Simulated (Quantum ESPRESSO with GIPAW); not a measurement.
# Solid-state NMR of CaMgAsO4F (Tilasite) by GIPAW

Aim: the magnetic shielding of every site in CaMgAsO4F (Tilasite).

Main program and level: Quantum ESPRESSO with GIPAW 8.0dev (patched build); DFT, PBEsol, plane-wave PAW (pslibrary 1.0.0 recipes), scalar-relativistic, GIPAW; a patched development version of the program.

### Step 1. Starting point

It takes space group C2/c (No. 15, monoclinic). Conventional cell: a = 6.681 Å, b = 8.950 Å, c = 7.047 Å, α = 90.00°, β = 113.10°, γ = 90.00°. Nearest to As lie 4 O at 1.71 Å. Ca has 1 F at 2.23 Å and 6 O at 2.40 to 2.63 Å nearest. Nearest to Mg lie 2 F at 1.91 Å and 4 O at 2.07 to 2.11 Å. Nearest to F lie 2 Mg at 1.91 Å and 1 Ca at 2.23 Å. Nearest to O lie 1 As at 1.71 Å and 1 Mg at 2.11 Å and 2 Ca at 2.40 to 2.63 Å. Nearest to O lie 1 As at 1.71 Å and 1 Mg at 2.07 Å and 1 Ca at 2.44 Å. Farther neighbours and most contacts between anions are not listed.

The cell is an entry of the Crystallography Open Database; it need not be the form that is stable at ambient conditions.

This structure had its atoms relaxed beforehand (DFT, PBEsol, plane-wave PAW (pslibrary 1.0.0 recipes), Quantum ESPRESSO with GIPAW), starting from the database entry, since shieldings follow bond lengths closely.

### Step 2. The SCF step

The shielding is a linear response of the occupied states, which this run provides. It is converged far beyond what an energy needs, since the response uses the wavefunctions themselves. No empty states are asked for: the response is solved without them. The mesh has a spacing of 0.33 Å⁻¹ at most. The PAW files were made with ld1.x from the pslibrary 1.0.0 recipes, with GIPAW reconstruction switched on (the recipe of F slightly mended, as the packaged one fails to give a sound file).

scf.in

```
&control
  calculation = 'scf'
  prefix = 'x'
  outdir = './tmp/'
  pseudo_dir = './'
/
&system
  ibrav = 0
  nat = 16
  ntyp = 5
  ecutwfc = 65
  ecutrho = 390
  nbnd = 66
/
&electrons
  conv_thr = 1.0d-10
  mixing_beta = 0.7
  electron_maxstep = 100
/
ATOMIC_SPECIES
  As 74.922 As.pbesol-dn-kjpaw_psl.1.0.0-gipaw.UPF
  Ca 40.078 Ca.pbesol-spn-kjpaw_psl.1.0.0-gipaw.UPF
  Mg 24.305 Mg.pbesol-spnl-kjpaw_psl.1.0.0-gipaw.UPF
  F 18.998 F.pbesol-n-kjpaw_psl.1.0.0-gipaw.UPF
  O 15.999 O.pbesol-n-kjpaw_psl.1.0.0-gipaw.UPF
CELL_PARAMETERS angstrom
  3.34050000 -4.47500000 0.00000000
  3.34050000 4.47500000 0.00000000
  -2.76476701 0.00000000 6.48177817
ATOMIC_POSITIONS crystal
  As 0.32123382 0.67876618 0.25000000
  As 0.67876618 0.32123382 0.75000000
  Ca 0.66674918 0.33325082 0.25000000
  Ca 0.33325082 0.66674918 0.75000000
  Mg 0.00000000 -0.00000000 0.00000000
  Mg 0.00000000 0.00000000 0.50000000
  F 0.91613041 0.08386959 0.25000000
  F 0.08386959 0.91613041 0.75000000
  O 0.66986634 0.09836390 0.88072549
  O 0.90163610 0.33013366 0.61927451
  O 0.33013366 0.90163610 0.11927451
  O 0.09836390 0.66986634 0.38072549
  O 0.61767339 0.73927265 0.42600627
  O 0.26072735 0.38232661 0.07399373
  O 0.38232661 0.26072735 0.57399373
  O 0.73927265 0.61767339 0.92600627
K_POINTS automatic
  4 4 3 0 0 0
```

The run is started by

```bash
mpirun -np 4 pw.x -nk 4 -in scf.in > scf.out
```

What it wrote:

```text
using ibrav=0 with symmetry is DISCOURAGED, use correct ibrav instead

     bravais-lattice index     =            0
     lattice parameter (alat)  =      10.5528  a.u.
     unit-cell volume          =    1307.7516 (a.u.)^3
     number of atoms/cell      =           16
     number of atomic types    =            5
     number of electrons       =       132.00
     number of Kohn-Sham states=           66
     kinetic-energy cutoff     =      65.0000  Ry
     charge density cutoff     =     390.0000  Ry
     scf convergence threshold =      1.0E-10
     mixing beta               =       0.7000
     number of iterations used =            8  plain     mixing
     Exchange-correlation= SLA-PW-PSX-PSC
                           (   1   4  10   8   0   0   0)
[...]
As               15.00    74.92200     As( 1.00)
     Ca               10.00    40.07800     Ca( 1.00)
     Mg               10.00    24.30500     Mg( 1.00)
     F                 7.00    18.99800     F ( 1.00)
     O                 6.00    15.99900     O ( 1.00)

      4 Sym. Ops., with inversion, found ( 2 have fractional translation)
[...]
number of k points=    17
[...]
Dense  grid:   170077 G-vectors     FFT dimensions: (  72,  72,  90)

     Smooth grid:    92545 G-vectors     FFT dimensions: (  60,  60,  72)

     Check: negative core charge=   -0.000009

     Initial potential from superposition of free atoms

     starting charge     131.9885, renormalised to     132.0000
     Starting wfcs are   84 randomized atomic wfcs

     Self-consistent Calculation

     iteration #  1     ecut=    65.00 Ry     beta= 0.70
     Davidson diagonalization with overlap
     ethr =  1.00E-02,  avg # of iterations =  2.0

     total energy              =   -1697.50705115 Ry
     estimated scf accuracy    <       4.22902293 Ry

     iteration #  2     ecut=    65.00 Ry     beta= 0.70
     Davidson diagonalization with overlap
     ethr =  3.20E-03,  avg # of iterations =  6.3

     total energy              =   -1699.42125351 Ry
     estimated scf accuracy    <       4.70581031 Ry

     iteration #  3     ecut=    65.00 Ry     beta= 0.70
     Davidson diagonalization with overlap
     ethr =  3.20E-03,  avg # of iterations =  2.0

     total energy              =   -1699.16579675 Ry
     estimated scf accuracy    <       1.13046123 Ry

[...]
total energy              =   -1700.19649704 Ry
[...]
iteration # 41     ecut=    65.00 Ry     beta= 0.70
     Davidson diagonalization with overlap
     ethr =  2.41E-13,  avg # of iterations =  1.2

     total energy              =   -1700.19649704 Ry
     estimated scf accuracy    <          2.9E-10 Ry

     iteration # 42     ecut=    65.00 Ry     beta= 0.70
     Davidson diagonalization with overlap
     ethr =  2.18E-13,  avg # of iterations =  5.8

     End of self-consistent calculation
     [one-electron energies left out]

!    total energy              =   -1700.19649704 Ry
     total all-electron energy =    -14155.444287 Ry
     estimated scf accuracy    <          4.3E-11 Ry

     The total energy is the sum of the following terms:
     one-electron contribution =    -731.71124648 Ry
     hartree contribution      =     431.80413829 Ry
     xc contribution           =    -241.20464739 Ry
     ewald contribution        =    -701.07434470 Ry
     one-center paw contrib.   =    -458.01039677 Ry

     convergence has been achieved in  42 iterations
[...]
JOB DONE.
```

Elapsed: 5.7 min, on 4 MPI ranks of Intel Xeon 6975P-C (Granite Rapids), shared host; peak memory 1.7 GiB.

It converged in 42 cycles to an estimated accuracy of 4e-11 Ry, on 17 irreducible k-points.

### Step 3. Magnetic response

The job finds the current that a weak uniform field induces (applied as a long wave, q_gipaw) and the field that this current makes at each nucleus. On atoms with p or d valence electrons much of the paramagnetic part arises close to the nucleus, where the PAW partial waves rebuild the true states. pawproj makes the reconstruction use the PAW data sets' own projectors.

nmr.in

```
&inputgipaw
  job = 'nmr'
  prefix = 'x'
  tmp_dir = './tmp/'
  restart_mode = 'from_scratch'
  verbosity = 'low'
  q_gipaw = 0.01
  spline_ps = .true.
  conv_threshold = 1.0d-11
  use_nmr_macroscopic_shape = .false.
  pawproj(1) = .true.
  pawproj(2) = .true.
  pawproj(3) = .true.
  pawproj(4) = .true.
  pawproj(5) = .true.
/
```

The run is started by

```bash
mpirun -np 4 gipaw.x -in nmr.in > nmr.out
```

What it wrote:

```text
[banner, memory and clock lines left out]
[a note of our patched build left out]

     Parallelizing q-star over 1 images

     IMPORTANT: XC functional enforced from input :
     Exchange-correlation= PBESOL
                           (   1   4  10   8   0   0   0)
     Any further DFT definition will be discarded
     Please, verify this is what you really want

     Check: negative core charge=   -0.000009
[...]
projs nearly linearly dependent: l=0  n1,n2= 1, 2  s=  0.99168239
[...]
alpha_pv=    142.7529 eV

     spline_ps is .false., expect some extrapolation errors

     q-space interpolation up to    78.00 Rydberg

     GIPAW job: nmr
     NMR macroscopic correction: no
[...]
Computing the magnetic susceptibility     isolve=0    ethr=  0.1000E-10
     Starting from scratch
     k-point #    1 of    17      pool #  1    cpu time:       3.0
[...]
End of magnetic susceptibility calculation

     f-sum rule (1st term):
          -103.0728          0.0000          0.0235
             0.0000       -103.0744          0.0000
             0.0243          0.0000       -103.0907

     f-sum rule (2nd term):
            -2.8802          0.0000         -0.0230
             0.0000         -2.8800          0.0000
            -0.0238          0.0000         -2.8610

     f-sum rule (should be  -105.9463):
          -105.9530          0.0000          0.0005
             0.0000       -105.9544          0.0000
             0.0005          0.0000       -105.9517

[... susceptibilities left out ...]
     Contributions to the NMR chemical shifts: -------------------------------

     Macroscopic shape contribution in ppm:                    0.00
             0.0000          0.0000          0.0000
             0.0000          0.0000          0.0000
             0.0000          0.0000          0.0000

     Core contribution in ppm:

     Atom  1  As  pos: (  0.474420  0.286509  0.290178)  core sigma:        2539.84
     Atom  2  As  pos: (  0.226872 -0.286509  0.870534)  core sigma:        2539.84
     Atom  3  Ca  pos: (  0.474420 -0.267249  0.290178)  core sigma:        1264.01
     Atom  4  Ca  pos: (  0.226872  0.267249  0.870534)  core sigma:        1264.01
     Atom  5  Mg  pos: (  0.000000  0.000000  0.000000)  core sigma:         412.20
     Atom  6  Mg  pos: ( -0.247548  0.000000  0.580356)  core sigma:         412.20
     Atom  7  F   pos: (  0.474420 -0.666934  0.290178)  core sigma:         305.83
     Atom  8  F   pos: (  0.226872  0.666934  0.870534)  core sigma:         305.83
     Atom  9  O   pos: (  0.023507 -0.457974  1.022268)  core sigma:         270.50
     Atom 10  O   pos: (  0.430237 -0.457974  0.718799)  core sigma:         270.50
     Atom 11  O   pos: (  0.677784  0.457974  0.138443)  core sigma:         270.50
     Atom 12  O   pos: (  0.271055  0.457974  0.441912)  core sigma:         270.50
     Atom 13  O   pos: (  0.600803  0.097444  0.494470)  core sigma:         270.50
     Atom 14  O   pos: (  0.348037  0.097444  0.085885)  core sigma:         270.50
     Atom 15  O   pos: (  0.100489 -0.097444  0.666241)  core sigma:         270.50
     Atom 16  O   pos: (  0.353255 -0.097444  1.074826)  core sigma:         270.50

     Bare contribution in ppm:

     Atom  1  As  pos: (  0.474420  0.286509  0.290178)  bare sigma:          18.06
[...]
Atom  2  As  pos: (  0.226872 -0.286509  0.870534)  bare sigma:          18.06
[...]
Atom  3  Ca  pos: (  0.474420 -0.267249  0.290178)  bare sigma:          98.88
[...]
Atom  4  Ca  pos: (  0.226872  0.267249  0.870534)  bare sigma:          98.88
[...]
Atom  5  Mg  pos: (  0.000000  0.000000  0.000000)  bare sigma:          93.67
[...]
Atom  6  Mg  pos: ( -0.247548  0.000000  0.580356)  bare sigma:          93.67
[...]
Atom  7  F   pos: (  0.474420 -0.666934  0.290178)  bare sigma:          84.40
[...]
Atom  8  F   pos: (  0.226872  0.666934  0.870534)  bare sigma:          84.40
[...]
Atom  9  O   pos: (  0.023507 -0.457974  1.022268)  bare sigma:          18.91
[...]
Atom 10  O   pos: (  0.430237 -0.457974  0.718799)  bare sigma:          18.91
[...]
Atom 11  O   pos: (  0.677784  0.457974  0.138443)  bare sigma:          18.91
[...]
Atom 12  O   pos: (  0.271055  0.457974  0.441912)  bare sigma:          18.91
[...]
Atom 13  O   pos: (  0.600803  0.097444  0.494470)  bare sigma:          19.93
[...]
Atom 14  O   pos: (  0.348037  0.097444  0.085885)  bare sigma:          19.93
[...]
Atom 15  O   pos: (  0.100489 -0.097444  0.666241)  bare sigma:          19.93
[...]
Atom 16  O   pos: (  0.353255 -0.097444  1.074826)  bare sigma:          19.93
[...]
Diamagnetic contribution in ppm:

     Atom  1  As  pos: (  0.474420  0.286509  0.290178)  dia sigma:         309.45
[...]
Atom  2  As  pos: (  0.226872 -0.286509  0.870534)  dia sigma:         309.45
[...]
Atom  5  Mg  pos: (  0.000000  0.000000  0.000000)  para_oo sigma:          -1.56
[...]
Atom  6  Mg  pos: ( -0.247548  0.000000  0.580356)  para_oo sigma:          -1.56
[...]
Atom  7  F   pos: (  0.474420 -0.666934  0.290178)  para_oo sigma:          -1.41
[...]
Atom  8  F   pos: (  0.226872  0.666934  0.870534)  para_oo sigma:          -1.41
[...]
Atom  9  O   pos: (  0.023507 -0.457974  1.022268)  para_oo sigma:          -1.01
[...]
Atom 10  O   pos: (  0.430237 -0.457974  0.718799)  para_oo sigma:          -1.01
[...]
Atom 11  O   pos: (  0.677784  0.457974  0.138443)  para_oo sigma:          -1.01
[...]
Atom 12  O   pos: (  0.271055  0.457974  0.441912)  para_oo sigma:          -1.01
[...]
Atom 13  O   pos: (  0.600803  0.097444  0.494470)  para_oo sigma:          -1.18
[...]
Atom 14  O   pos: (  0.348037  0.097444  0.085885)  para_oo sigma:          -1.18
[...]
Atom 15  O   pos: (  0.100489 -0.097444  0.666241)  para_oo sigma:          -1.18
[...]
Atom 16  O   pos: (  0.353255 -0.097444  1.074826)  para_oo sigma:          -1.18
[...]
Paramagnetic US L_R Q_R contribution in ppm:

     Atom  1  As  pos: (  0.474420  0.286509  0.290178)  para_lq sigma:        -960.19
[...]
Atom  2  As  pos: (  0.226872 -0.286509  0.870534)  para_lq sigma:        -960.19
[...]
Atom  3  Ca  pos: (  0.474420 -0.267249  0.290178)  para_lq sigma:         269.19
[...]
Atom  4  Ca  pos: (  0.226872  0.267249  0.870534)  para_lq sigma:         269.19
[...]
Atom  5  Mg  pos: (  0.000000  0.000000  0.000000)  para_lq sigma:        -363.93
[...]
Atom  6  Mg  pos: ( -0.247548  0.000000  0.580356)  para_lq sigma:        -363.93
[...]
Atom  7  F   pos: (  0.474420 -0.666934  0.290178)  para_lq sigma:        -300.07
[...]
Atom  8  F   pos: (  0.226872  0.666934  0.870534)  para_lq sigma:        -300.07
[...]
Atom  9  O   pos: (  0.023507 -0.457974  1.022268)  para_lq sigma:        -221.80
[...]
Atom 10  O   pos: (  0.430237 -0.457974  0.718799)  para_lq sigma:        -221.80
[...]
Atom 11  O   pos: (  0.677784  0.457974  0.138443)  para_lq sigma:        -221.80
[...]
Atom 12  O   pos: (  0.271055  0.457974  0.441912)  para_lq sigma:        -221.80
[...]
Atom 13  O   pos: (  0.600803  0.097444  0.494470)  para_lq sigma:        -222.60
[...]
Atom 14  O   pos: (  0.348037  0.097444  0.085885)  para_lq sigma:        -222.60
[...]
Atom 15  O   pos: (  0.100489 -0.097444  0.666241)  para_lq sigma:        -222.60
[...]
Atom 16  O   pos: (  0.353255 -0.097444  1.074826)  para_lq sigma:        -222.60
[...]
Total NMR chemical shifts in ppm: ---------------------------------------
     (adopting the Simpson convention for anisotropy and asymmetry)-----------

     Atom  1  As  pos: (  0.474420  0.286509  0.290178)  Total sigma:         947.92
           955.3425         -0.0000        -13.7089
            -0.0000        938.3557         -0.0000
           -29.7544          0.0000        950.0523

     As      1    anisotropy:     40.01    eta:    0.2831
[...]
Atom  2  As  pos: (  0.226872 -0.286509  0.870534)  Total sigma:         947.92
[... its tensor is left out ...]
     Atom  3  Ca  pos: (  0.474420 -0.267249  0.290178)  Total sigma:        1089.41
          1089.3507         -0.0000         27.5035
            -0.0000       1118.5385         -0.0000
            25.1144          0.0000       1060.3260

     Ca      3    anisotropy:    -66.92    eta:    0.3061
[...]
Atom  4  Ca  pos: (  0.226872  0.267249  0.870534)  Total sigma:        1089.41
[... its tensor is left out ...]
     Atom  5  Mg  pos: (  0.000000  0.000000  0.000000)  Total sigma:         550.52
           548.8780         -2.6745         -5.3168
            -2.9172        547.5606          7.7346
            -2.5603          6.5034        555.1286

     Mg      5    anisotropy:     16.13    eta:    0.3522
[...]
Atom  6  Mg  pos: ( -0.247548  0.000000  0.580356)  Total sigma:         550.52
[... its tensor is left out ...]
     Atom  7  F   pos: (  0.474420 -0.666934  0.290178)  Total sigma:         268.77
           249.3116         -0.0000        -13.2595
            -0.0000        302.6023         -0.0000
            -9.0804          0.0000        254.3855

     F       7    anisotropy:     50.75    eta:    0.6771
[...]
Atom  8  F   pos: (  0.226872  0.666934  0.870534)  Total sigma:         268.77
[... its tensor is left out ...]
     Atom  9  O   pos: (  0.023507 -0.457974  1.022268)  Total sigma:          77.77
           108.0840         50.4199        -38.8903
            39.7856         51.8266        -14.9633
           -33.7462        -19.2227         73.3958

     O       9    anisotropy:    113.18    eta:    0.3570
[...]
Atom 10  O   pos: (  0.430237 -0.457974  0.718799)  Total sigma:          77.77
[... its tensor is left out ...]
     Atom 11  O   pos: (  0.677784  0.457974  0.138443)  Total sigma:          77.77
[... its tensor is left out ...]
     Atom 12  O   pos: (  0.271055  0.457974  0.441912)  Total sigma:          77.77
[... its tensor is left out ...]
     Atom 13  O   pos: (  0.600803  0.097444  0.494470)  Total sigma:          80.87
            60.6671        -16.0916         15.8986
           -14.9519         90.3841        -28.2703
            11.1781        -25.6711         91.5673

     O      13    anisotropy:     65.52    eta:    0.2380
[...]
Atom 14  O   pos: (  0.348037  0.097444  0.085885)  Total sigma:          80.87
[... its tensor is left out ...]
     Atom 15  O   pos: (  0.100489 -0.097444  0.666241)  Total sigma:          80.87
[... its tensor is left out ...]
     Atom 16  O   pos: (  0.353255 -0.097444  1.074826)  Total sigma:          80.87
[... its tensor is left out ...]
```

The job ended after 41 min (4 MPI ranks; peak memory 0.93 GiB; 2.7 h of CPU time).

The f-sum rule is met to 0.0081 of 105.9 (0.008 %). Converged shieldings require that this miss be small, but a small miss does not prove them.

From the symmetric part of each tensor, with principal values σ11 ≤ σ22 ≤ σ33: σ_iso is their mean, the span is σ33 − σ11 and the skew 3(σ_iso − σ22)/span. (gipaw.x prints an anisotropy in another convention.)

```
site  atom no.  atoms in cell  σ_iso (ppm)  span (ppm)   skew
  As         1              2          948          44   0.66
  Ca         3              2         1089          74  -0.63
  Mg         5              2        550.5        18.0   0.58
   F         7              2        268.8        62.2   0.26
O(1)         9              4         77.8       126.6   0.57
O(2)        13              4         80.9        70.7   0.71
```

The macroscopic shape term is switched off. For a spherical sample the valence susceptibility of this run would add about 9 ppm to every site, a rough estimate, since the susceptibility converges slowly and lacks part of the PAW terms. Differences within the crystal don't depend on it, but shieldings of different compounds can't be compared to better than a few ppm without it.

In this run the largest span is that of O(1) (site symmetry 1), with principal values 26.6, 53.5 and 153.2 ppm.

How the isotropic values are made up (ppm). The core part is that of the free atom's core; bare is the current of the smooth valence states; the last two are what the PAW spheres add to the diamagnetic and the paramagnetic current:

```
site    core  bare  reconstruction, dia  reconstruction, para
  As  2539.8  18.1                309.4               -1919.4
  Ca  1264.0  98.9                 -3.5                -270.0
  Mg   412.2  93.7                168.8                -124.1
   F   305.8  84.4                 43.6                -165.0
O(1)   270.5  18.9                 17.4                -229.0
O(2)   270.5  19.9                 17.3                -226.9
```

17O, 25Mg, 43Ca and 75As also have a quadrupolar coupling here. It is not given: on PAW files the efg job of this gipaw.x leaves out the augmentation charge of neighbouring atoms and can miss by tens of per cent.

### Step 4. From shieldings to shifts

Covalently bonded atoms count as neighbours within 1.18 times the sum of their radii. Otherwise a cation's neighbours lie within 1.2 times its shortest bond (1.3 for large cations, each anion's radius taken off where they differ), and an anion's are the cations that count it.

```
site  atom no.  atoms in cell                      surroundings     bonds (Å)  σ_iso (ppm)
  As         1              2                              AsO4         1.709          948
  Ca         3              2                             CaFO6  2.23 to 2.63         1089
  Mg         5              2                            MgF2O4  1.91 to 2.11        550.5
   F         7              2                    bound to Mg2Ca  1.91 to 2.23        268.8
O(1)         9              4  non-bridging on As; 4 neighbours  1.71 to 2.63         77.8
O(2)        13              4  non-bridging on As; 3 neighbours  1.71 to 2.44         80.9
```

The 2 O sites spread over 3.1 ppm in shielding, from O(1) (least shielded) to O(2).

### Step 5. Results

- 19F shielding without shape term: 268.8 ppm
- 17O shielding without shape term: 77.8, 80.9 ppm
- 25Mg shielding without shape term: 550.5 ppm
- 43Ca shielding without shape term: 1089 ppm
- 75As shielding without shape term: 948 ppm

19F has one site (bound to Mg2Ca), with isotropic shielding 268.8 ppm (shape term left out). A shift needs a reference, δ = σ_ref − σ, fixed on measured compounds; for 19F of this kind at this level too few were at hand, or they scattered too widely about a line, so none is given. No sound run at another cutoff or mesh is at hand, so convergence rests on the f-sum rule and on experience with these files. Semilocal functionals place the empty 3d states of Ca too low, which is known to deshield neighbouring F and O too much. This build of gipaw.x prints that it is not audited and that its numbers are no references by themselves. It also reports spline_ps as false although the input sets it; why was not traced.

[Banner, clock, file and message-heading lines were taken out of the pw.x and gipaw.x logs.]

[Logs are printed without paths, hosts, clocks, repeated set-up lines and the standing remarks that a program may print on its own settings, such as how far it seeks lower states.]

[Hosts, paths, dates, database ids (printed as entryN), source tags and the programs' standing remarks are cut or masked in the printed files.]

[Where no reference line passes its bar on scatter, no shift is given, so a measured shift of this compound may stand uncompared.]
